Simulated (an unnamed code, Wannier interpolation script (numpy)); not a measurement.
# TiAu: Hall response at cheaper and tighter settings

Aim: repeat the whole chain for TiAu with tighter settings, and see what each step buys.

Program: the unnamed code. Level of theory: PBEsol, plane waves, spinors with spin–orbit coupling; Wannier interpolation. Results are calculated unless marked as measured.

Report form: the programs' logs are mostly left out.

## (1) The starting structure

Symmetry: Pm-3m, No. 221, cubic system. Conventional cell: a = 3.254 Å, b = 3.254 Å, c = 3.254 Å, α = 90.00°, β = 90.00°, γ = 90.00°. Nearest to Ti lie 8 Au at 2.82 Å. Nearest to Au lie 8 Ti at 2.82 Å. Farther neighbours are not listed.

The cell is taken from the Crystallography Open Database. 

## (2) SCF on spinors, the unnamed code

Anomalous and spin Hall currents need spin–orbit coupling here, so the states are spinors from the start. The run fixes the density and the energy scale for the windows of the Wannier step. With the coupling on, the direction of the moments lowers the symmetry and decides which components may be finite. A path through the zone is solved too, as a test for the model.

Starting order: parallel moments, majority spin along (0.00, 0.00, 1.00).

input.yaml

```yaml
crystal:
  lattice:
    - [3.254, 0.0, 0.0]
    - [0.0, 3.254, 0.0]
    - [0.0, 0.0, 3.254]
  atoms:
    - { symbol: Ti, position: [0.5, 0.5, 0.5], spin: 1.0, spin_axis: [0.0, 0.0, 1.0] }
    - { symbol: Au, position: [0.0, 0.0, 0.0] }
kpoints:
  mp_grid: { grid: [5, 5, 5] }
  band_path:
    path:
      - [0.0, 0.0, 0.0]
      - [0.0, 0.5, 0.0]
      - [0.5, 0.5, 0.0]
      - [0.0, 0.0, 0.0]
      - [0.5, 0.5, 0.5]
      - [0.0, 0.5, 0.0]
    npoints: 15
scf:
  occupations: { method: fermi_dirac, width: 0.05 }
  n_extra_bands: 23
  max_iter: 120
hamiltonian:
  xc: pbesol
  pseudopotentials: { kind: nc_fr }
magnetization:
  noncollinear: true
  spin_orbit: true
basis:
  ecutwfc: 800.0
output:
  write_bands: true
  eigenvalues: true
checkpoint:
  write: ck
```

Launch:

```
> dft run input.yaml --threads 2 --pin off --max-ram 5120MiB --backend cpu --events-out ev --progress --plain --runs-dir out
```

Elapsed: 48 s, on 2 threads of Arm Neoverse V1, shared host; peak memory 0.55 GiB; 94 s of CPU time.

Read from the output:

```
Fermi energy  : 17.23 eV
magnetization : 0.7907 μB
```

The run ends ferromagnetic, in the typed pattern.

The cutoff lies under the one recommended for these potentials, to save time; total energies need not be converged at it.

## (3) Overlaps and projections

The dense sums are done on a tight-binding model made from this coarse mesh. The frozen window covers the Fermi energy, where the model has to be best; the outer window reaches high to give the trial orbitals states to project on.

Trial orbitals: Ti 4s, Ti 4p, Ti 3d, Au 6s, Au 6p and Au 5d (36 spinor functions). The windows are counted from the Fermi energy of the run before: outer to 37.3 eV above it, frozen to 2.0 eV.

input.yaml, the sections that differ from step 2:

```yaml
kpoints:
  mp_grid: { grid: [5, 5, 5] }
checkpoint:
  read: ck
  post_process_only: true
output:
  wannier:
    kmesh: [4, 4, 4]
    projections:
      - { species: Ti, l: s, shell: 4 }
      - { species: Ti, l: p, shell: 4 }
      - { species: Ti, l: d, shell: 3 }
      - { species: Au, l: s, shell: 6 }
      - { species: Au, l: p, shell: 6 }
      - { species: Au, l: d, shell: 5 }
    seedname: w
    disentanglement:
      window: [8.32, 54.52]
      frozen_window: [8.32, 19.23]
      conv_tol: 1.0e-07
      mix: 0.5
    minimise: true
    conv_tol: 1.0e-05
    max_iter: 1500
    write_tb: true
    ahc: { kmesh: [16, 16, 16], sigma_tolerance_s_per_cm: 50.0 }
# crystal, scf, hamiltonian, magnetization, basis: as in step 2
```

Wall time 2.5 min (2 threads); peak memory 0.84 GiB.

Numbers from this step:

* gauge-invariant spread: 27.90 Å²
* total spread: 33.90 Å²
* line searches of the spread: 35
* subspace iterations: 82
* mean miss of frozen states between mesh points: 0.004103 eV

The run warns that some states missed the solver's threshold; the test on the path below shows whether that reached the model.

## (4) Interpolation on dense meshes

Now the model is summed over the zone. Several meshes show the convergence; the finer ones use the symmetry of the state to skip equivalent points.

A script picks the subspace from the projections, lowers the spread by a short descent, and takes spin and orbital operators from the orthonormalised projections. Pairs of states closer than 0.02 eV are damped in the spin and orbital sums (the key broadening serves the optics alone). Meshes are rounded to multiples of the Wannier mesh, and the results are averaged over the point group, which imposes its zeros and equalities. The tops of the windows are set anew from the energies on the Wannier mesh. The key l_leaves_out drops the listed p shells from the orbital operator. Vectors are given as (σ_yz, σ_zx, σ_xy). The axis is that of the majority spin, which the programs print as a positive magnetization (up less down electrons); the magnetic moment of electrons points against their spin, so papers that count along it give the other sign.

berry.in

```
seed = w
model = projections
fermi_energy = 17.22654
temperature = 300
threads = 2
electrons = 15
moments = 0.000 0.000 0.526  0.000 0.000 0.064
meshes = 16 16 16  36 36 36  56 56 56
reduce_mesh = true
outer_window = 8.32 53.49
frozen_window = 8.32 19.23
subspace_iterations = 15
spread_steps = 150
start = atomic
l_leaves_out = 2 5  # p shells of the metals
broadening = 0.05
plane = -0.5 -0.0 -0.5  1 0 0  0 0 1
plane_points = 61
node_window = 0.2
node_mesh = 14
tight_binding_limit = true
bands_file = bands.tsv
path = 0 0 0  0 0.5 0  0.5 0.5 0  0 0 0  0.5 0.5 0.5  0 0.5 0
check_window = 1.5
```

Launch:

```
> python berry.py berry.in
```

The job ended after 68 s (2 threads; peak memory 0.32 GiB).

The model follows the run's bands within 1.5 eV of the Fermi energy to 11 meV r.m.s. and 53 meV at worst, inside the 50 and 400 meV that were set as limits.

On the meshes from coarse to fine the Hall conductivity along the spin axis at 300 K reads -555, -910 and -757 S/cm. The last step changes it by about 20 %, so the sum is not converged.

On the meshes from coarse to fine the spin Hall component z:xy at 300 K reads 556, 632 and 597 (hbar/e) S/cm. The last step changes it by about 6 %.

T = 300 K, mesh [56, 56, 56]. The anomalous Hall conductivity, xy by shift of the Fermi energy, zero at the neutral filling:

```tsv
shift of the Fermi energy (eV)	anomalous Hall conductivity, xy (S/cm)
-1.50	197
-1.40	112
-1.30	69.4
-1.20	39.2
-1.10	16.7
-1.00	0.2
-0.90	-5.8
-0.80	18
-0.65	133
-0.55	195
-0.45	294
-0.35	365
-0.25	442
-0.15	316
-0.05	-640
0.00	-757
0.05	-638
0.15	-313
0.25	-192
0.35	332
0.45	592
0.55	685
0.65	302
0.80	83.3
0.90	194
1.00	489
1.10	367
1.20	411
1.30	243
1.40	223
1.50	157
```

T = 300 K, mesh [56, 56, 56]. Table of spin Hall conductivity, z:xy by shift of the Fermi energy, zero at the neutral filling:

```tsv
shift of the Fermi energy (eV)	spin Hall conductivity, z:xy ((hbar/e) S/cm)
-1.50	262
-1.40	210
-1.30	182
-1.20	167
-1.10	162
-1.00	160
-0.90	159
-0.80	139
-0.65	93.9
-0.55	43.2
-0.45	-9.1
-0.35	-23.3
-0.25	11.9
-0.15	158
-0.05	534
0.00	597
0.05	583
0.15	416
0.25	182
0.35	74.2
0.45	34
0.55	43.7
0.65	29.3
0.80	-34.5
0.90	-32.3
1.00	141
1.10	98.3
1.20	73.8
1.30	85.2
1.40	171
1.50	202
```

## (5) The state with spin–orbit coupling, the unnamed code

The chain is run anew with the cutoff, the self-consistent mesh and the top of the frozen window raised together, so their effects aren't told apart.

Starting order: parallel moments, majority spin along (0.00, 0.00, 1.00).

input.yaml, the sections that differ from step 3:

```yaml
kpoints:
  mp_grid: { grid: [7, 7, 7] }
  band_path:
    path:
      - [0.0, 0.0, 0.0]
      - [0.0, 0.5, 0.0]
      - [0.5, 0.5, 0.0]
      - [0.0, 0.0, 0.0]
      - [0.5, 0.5, 0.5]
      - [0.0, 0.5, 0.0]
    npoints: 15
basis:
  ecutwfc: 910.0
output:
  write_bands: true
  eigenvalues: true
checkpoint:
  write: ck
# crystal, scf, hamiltonian, magnetization: as in step 3
```

Launch:

```
> dft run input.yaml --threads 2 --pin off --max-ram 5120MiB --backend cpu --events-out ev --progress --plain --runs-dir out
```

Run time: 82 s. Hardware: 2 threads; peak memory 0.64 GiB; 2.7 min of CPU time.

This step gave:

```
Fermi energy  : 17.26 eV
magnetization : 1.092 μB
```

The run ends ferromagnetic, in the typed pattern.

Against the run before, the free energy moves by -64 meV an atom.

## (6) Wannier functions

The Wannier step is made anew for this run.

Trial orbitals: Ti 4s, Ti 4p, Ti 3d, Au 6s, Au 6p and Au 5d (36 spinor functions). The windows are counted from the Fermi energy of the run before: outer to 37.3 eV above it, frozen to 3.0 eV.

input.yaml, the sections that differ from step 5:

```yaml
kpoints:
  mp_grid: { grid: [7, 7, 7] }
checkpoint:
  read: ck
  post_process_only: true
output:
  wannier:
    kmesh: [4, 4, 4]
    projections:
      - { species: Ti, l: s, shell: 4 }
      - { species: Ti, l: p, shell: 4 }
      - { species: Ti, l: d, shell: 3 }
      - { species: Au, l: s, shell: 6 }
      - { species: Au, l: p, shell: 6 }
      - { species: Au, l: d, shell: 5 }
    seedname: w
    disentanglement:
      window: [8.28, 54.56]
      frozen_window: [8.28, 20.26]
      conv_tol: 1.0e-07
      mix: 0.5
    minimise: true
    conv_tol: 1.0e-05
    max_iter: 1500
    write_tb: true
    ahc: { kmesh: [16, 16, 16], sigma_tolerance_s_per_cm: 10.0 }
# crystal, scf, hamiltonian, magnetization, basis: as in step 5
```

The job ended after 3.8 min (2 threads; peak memory 0.96 GiB; 7.5 min of CPU time).

Read from the output:

| Item | Value |
| --- | --- |
| gauge-invariant spread | 27.99 Å² |
| total spread | 34.06 Å² |
| line searches of the spread | 34 |
| subspace iterations | 80 |
| mean miss of frozen states between mesh points | 0.003904 eV |

The run warns that some states missed the solver's threshold; the test on the path below shows whether that reached the model.

## (7) Interpolation on dense meshes

The script again builds its own model from the overlaps and sums it.

berry.in

```
seed = w
model = projections
fermi_energy = 17.26105
temperature = 300
threads = 2
electrons = 15
moments = -0.000 0.000 0.702  -0.000 0.000 0.108
meshes = 16 16 16  36 36 36  56 56 56
reduce_mesh = true
outer_window = 8.28 53.50
frozen_window = 8.28 20.26
subspace_iterations = 15
spread_steps = 150
start = atomic
l_leaves_out = 2 5  # p shells of the metals
broadening = 0.1
plane = -0.5 -0.5 -0.0  1 0 0  0 1 0
plane_points = 61
node_window = 0.2
node_mesh = 14
tight_binding_limit = true
bands_file = bands.tsv
path = 0 0 0  0 0.5 0  0.5 0.5 0  0 0 0  0.5 0.5 0.5  0 0.5 0
check_window = 1.5
```

Launch:

```
> python berry.py berry.in
```

The job ended after 67 s (2 threads; peak memory 0.32 GiB).

Counting electrons on the dense mesh moves the Fermi energy by -28 meV from the typed one; the mesh and smearing of the self-consistent run and the miss of the model all enter. All sums of the script use the moved value.

The model follows the run's bands within 1.5 eV of the Fermi energy to 13 meV r.m.s. and 51 meV at worst, inside the 50 and 400 meV that were set as limits.

On the meshes from coarse to fine the Hall conductivity along the spin axis at 300 K reads -586, -808 and -622 S/cm. The last step changes it by about 30 %, so the sum is not converged.

On the meshes from coarse to fine the spin Hall component z:xy at 300 K reads 515, 576 and 538 (hbar/e) S/cm. The last step changes it by about 7 %.

## (8) Self-consistent run, the unnamed code

The chain is run anew with the cutoff, the self-consistent mesh, the Wannier mesh and the top of the frozen window raised together, so their effects aren't told apart.

Starting order: parallel moments, majority spin along (0.00, 0.00, 1.00).

input.yaml, the sections that differ from step 6:

```yaml
kpoints:
  mp_grid: { grid: [8, 8, 8] }
  band_path:
    path:
      - [0.0, 0.0, 0.0]
      - [0.0, 0.5, 0.0]
      - [0.5, 0.5, 0.0]
      - [0.0, 0.0, 0.0]
      - [0.5, 0.5, 0.5]
      - [0.0, 0.5, 0.0]
    npoints: 15
basis:
  ecutwfc: 1140.0
output:
  write_bands: true
  eigenvalues: true
checkpoint:
  write: ck
# crystal, scf, hamiltonian, magnetization: as in step 6
```

Launch:

```
> dft run input.yaml --threads 2 --pin off --max-ram 5120MiB --backend cpu --events-out ev --progress --plain --runs-dir out
```

Run time: 2.7 min. Hardware: 2 threads; peak memory 0.96 GiB; 5.4 min of CPU time.

Read from the output:

```
Fermi energy  : 17.23 eV
magnetization : 0.9958 μB
```

The run ends ferromagnetic, in the typed pattern.

Against the run before, the free energy moves by -16 meV an atom.

## (9) Overlaps and projections

Trial orbitals: Ti 4s, Ti 4p, Ti 3d, Au 6s, Au 6p and Au 5d (36 spinor functions). The windows are counted from the Fermi energy of the run before: outer to 37.3 eV above it, frozen to 4.0 eV.

input.yaml, the sections that differ from step 8:

```yaml
kpoints:
  mp_grid: { grid: [8, 8, 8] }
checkpoint:
  read: ck
  post_process_only: true
output:
  wannier:
    kmesh: [5, 5, 5]
    projections:
      - { species: Ti, l: s, shell: 4 }
      - { species: Ti, l: p, shell: 4 }
      - { species: Ti, l: d, shell: 3 }
      - { species: Au, l: s, shell: 6 }
      - { species: Au, l: p, shell: 6 }
      - { species: Au, l: d, shell: 5 }
    seedname: w
    disentanglement:
      window: [8.29, 54.53]
      frozen_window: [8.29, 21.23]
      conv_tol: 1.0e-07
      mix: 1.0
    minimise: true
    conv_tol: 1.0e-05
    max_iter: 1500
    write_tb: true
    ahc: { kmesh: [15, 15, 15], sigma_tolerance_s_per_cm: 50.0 }
# crystal, scf, hamiltonian, magnetization, basis: as in step 8
```

Run time: 5.1 min. Hardware: 2 threads; peak memory 2.1 GiB; 10 min of CPU time.

Read from the output:

```yaml
gauge_invariant_spread: 28.98 Å²
total_spread: 35.18 Å²
line_searches_of_the_spread: 38
subspace_iterations: 60
mean_miss_of_frozen_states_between_mesh_points: 0.003558 eV
```

The run warns that some states missed the solver's threshold; the test on the path below shows whether that reached the model.

## (10) Sums over the zone

berry.in

```
seed = w
model = projections
fermi_energy = 17.23449
temperature = 300
threads = 2
electrons = 15
moments = 0.000 0.000 0.652  -0.000 0.000 0.090
meshes = 15 15 15  35 35 35  55 55 55
reduce_mesh = true
outer_window = 8.29 54.23
frozen_window = 8.29 21.23
subspace_iterations = 15
spread_steps = 150
start = atomic
broadening = 0.1
plane = -0.5 -0.0 -0.5  1 0 0  0 0 1
plane_points = 61
node_window = 0.2
node_mesh = 14
tight_binding_limit = true
bands_file = bands.tsv
path = 0 0 0  0 0.5 0  0.5 0.5 0  0 0 0  0.5 0.5 0.5  0 0.5 0
check_window = 1.5
```

Launch:

```
> python berry.py berry.in
```

The job ended after 83 s (2 threads; peak memory 0.57 GiB).

The model follows the run's bands within 1.5 eV of the Fermi energy to 9.6 meV r.m.s. and 40 meV at worst, inside the 50 and 400 meV that were set as limits.

On the meshes from coarse to fine the Hall conductivity along the spin axis at 300 K reads -676, -677 and -637 S/cm. The last step changes it by about 6 %.

On the meshes from coarse to fine the spin Hall component z:xy at 300 K reads 589, 566 and 561 (hbar/e) S/cm. The last step changes it by under 1 %, so at the Fermi energy the sum has settled for this model.

## (11) Trends

```tsv
run	Hall conductivity along the spin axis (S/cm)	spin Hall conductivity ((hbar/e) S/cm)	miss along the path near the Fermi energy, r.m.s. (eV)	core-minutes
800 eV, SCF 5×5×5, Wannier 4×4×4	-757	597	0.0115	8.9
910 eV, SCF 7×7×7, Wannier 4×4×4	-622	538	0.0126	13
1140 eV, SCF 8×8×8, Wannier 5×5×5	-638	561	0.00962	18
```

The runs together. Anomalous Hall conductivity against shift of the Fermi energy, zero at the neutral filling:

```tsv
shift of the Fermi energy (eV)	800 eV, SCF 5×5×5, Wannier 4×4×4 (S/cm)	910 eV, SCF 7×7×7, Wannier 4×4×4 (S/cm)	1140 eV, SCF 8×8×8, Wannier 5×5×5 (S/cm)
-1.50	197	316	306
-1.40	112	209	176
-1.35	88.2	167	135
-1.25	53.4	107	78.8
-1.20	39.2	83.3	57.5
-1.10	16.7	47.3	23.5
-1.00	0.2	28.3	2.9
-0.95	-4.4	23.5	-5
-0.85	3.9	45.8	-12.6
-0.75	39.2	95.5	-5.5
-0.70	71.7	160	34.5
-0.60	194	221	204
-0.55	195	268	254
-0.45	294	335	381
-0.35	365	404	474
-0.30	412	464	474
-0.20	442	424	376
-0.10	-119	-667	-546
-0.05	-640	-750	-736
0.00	-757	-622	-638
0.05	-638	-460	-522
0.10	-517	-250	-358
0.20	-182	287	93.7
0.30	107	455	322
0.35	332	474	367
0.45	592	553	412
0.55	685	409	316
0.60	449	253	191
0.70	130	118	7.1
0.75	38.5	85.7	50.1
0.85	159	-35.2	-25.6
0.95	370	48.9	85.2
1.00	489	75.4	161
1.10	367	431	530
1.20	411	319	408
1.25	306	373	368
1.35	226	130	327
1.40	223	-7.5	520
1.50	157	354	370
```

## (12) Outcome

```json
{"Hall conductivity along the spin axis, 800 eV, SCF 5×5×5, Wannier 4×4×4": "-757 S/cm, in doubt", "Hall conductivity along the spin axis, 910 eV, SCF 7×7×7, Wannier 4×4×4": "-622 S/cm, in doubt", "Hall conductivity along the spin axis, 1140 eV, SCF 8×8×8, Wannier 5×5×5": "-638 S/cm"}
```

In words: From the first to the last of the runs compared the Hall conductivity along the spin axis goes from -757 to -638 S/cm, at 2.1 times the cost; the last two runs differ by about 16, less than the last mesh step of their own sums (186), so at the Fermi energy no effect of these settings is shown. In doubt for 800 eV, SCF 5×5×5, Wannier 4×4×4: the Hall value (not converged in the mesh). In doubt for 910 eV, SCF 7×7×7, Wannier 4×4×4: the Hall value (not converged in the mesh). The key l_leaves_out is set in some of the runs alone, so the orbital Hall values in their logs rest on different operators. The spin Hall value goes 597 → 538 → 561. Even the last cutoff lies under the one recommended for the potentials. The net moment goes 0.79 → 1.09 → 1.00 μB, and the miss along the path 11 → 13 → 9.6 meV. Only the intrinsic part is computed; wherever there are carriers, scattering adds side-jump and skew parts of either sign. The typed magnetic state was kept; it was not shown to be the lowest, and a real sample may order otherwise.

[Logs and program files are shortened in this print: banners, set-up blocks, solver, clock and traceback lines can be left out without a mark of their own.]

[Logs are printed without paths, hosts, clocks, repeated set-up lines and the standing remarks that a program may print on its own settings, such as how far it seeks lower states.]

[Hosts, paths, dates, database ids (printed as entryN), source tags and the programs' standing remarks are cut or masked in the printed files.]

[Where a cell is said to come from a database of computed structures, the database is the Materials Project.]

[Lattice constants of own cells that a recipe calls measured were typed without a cited source.]
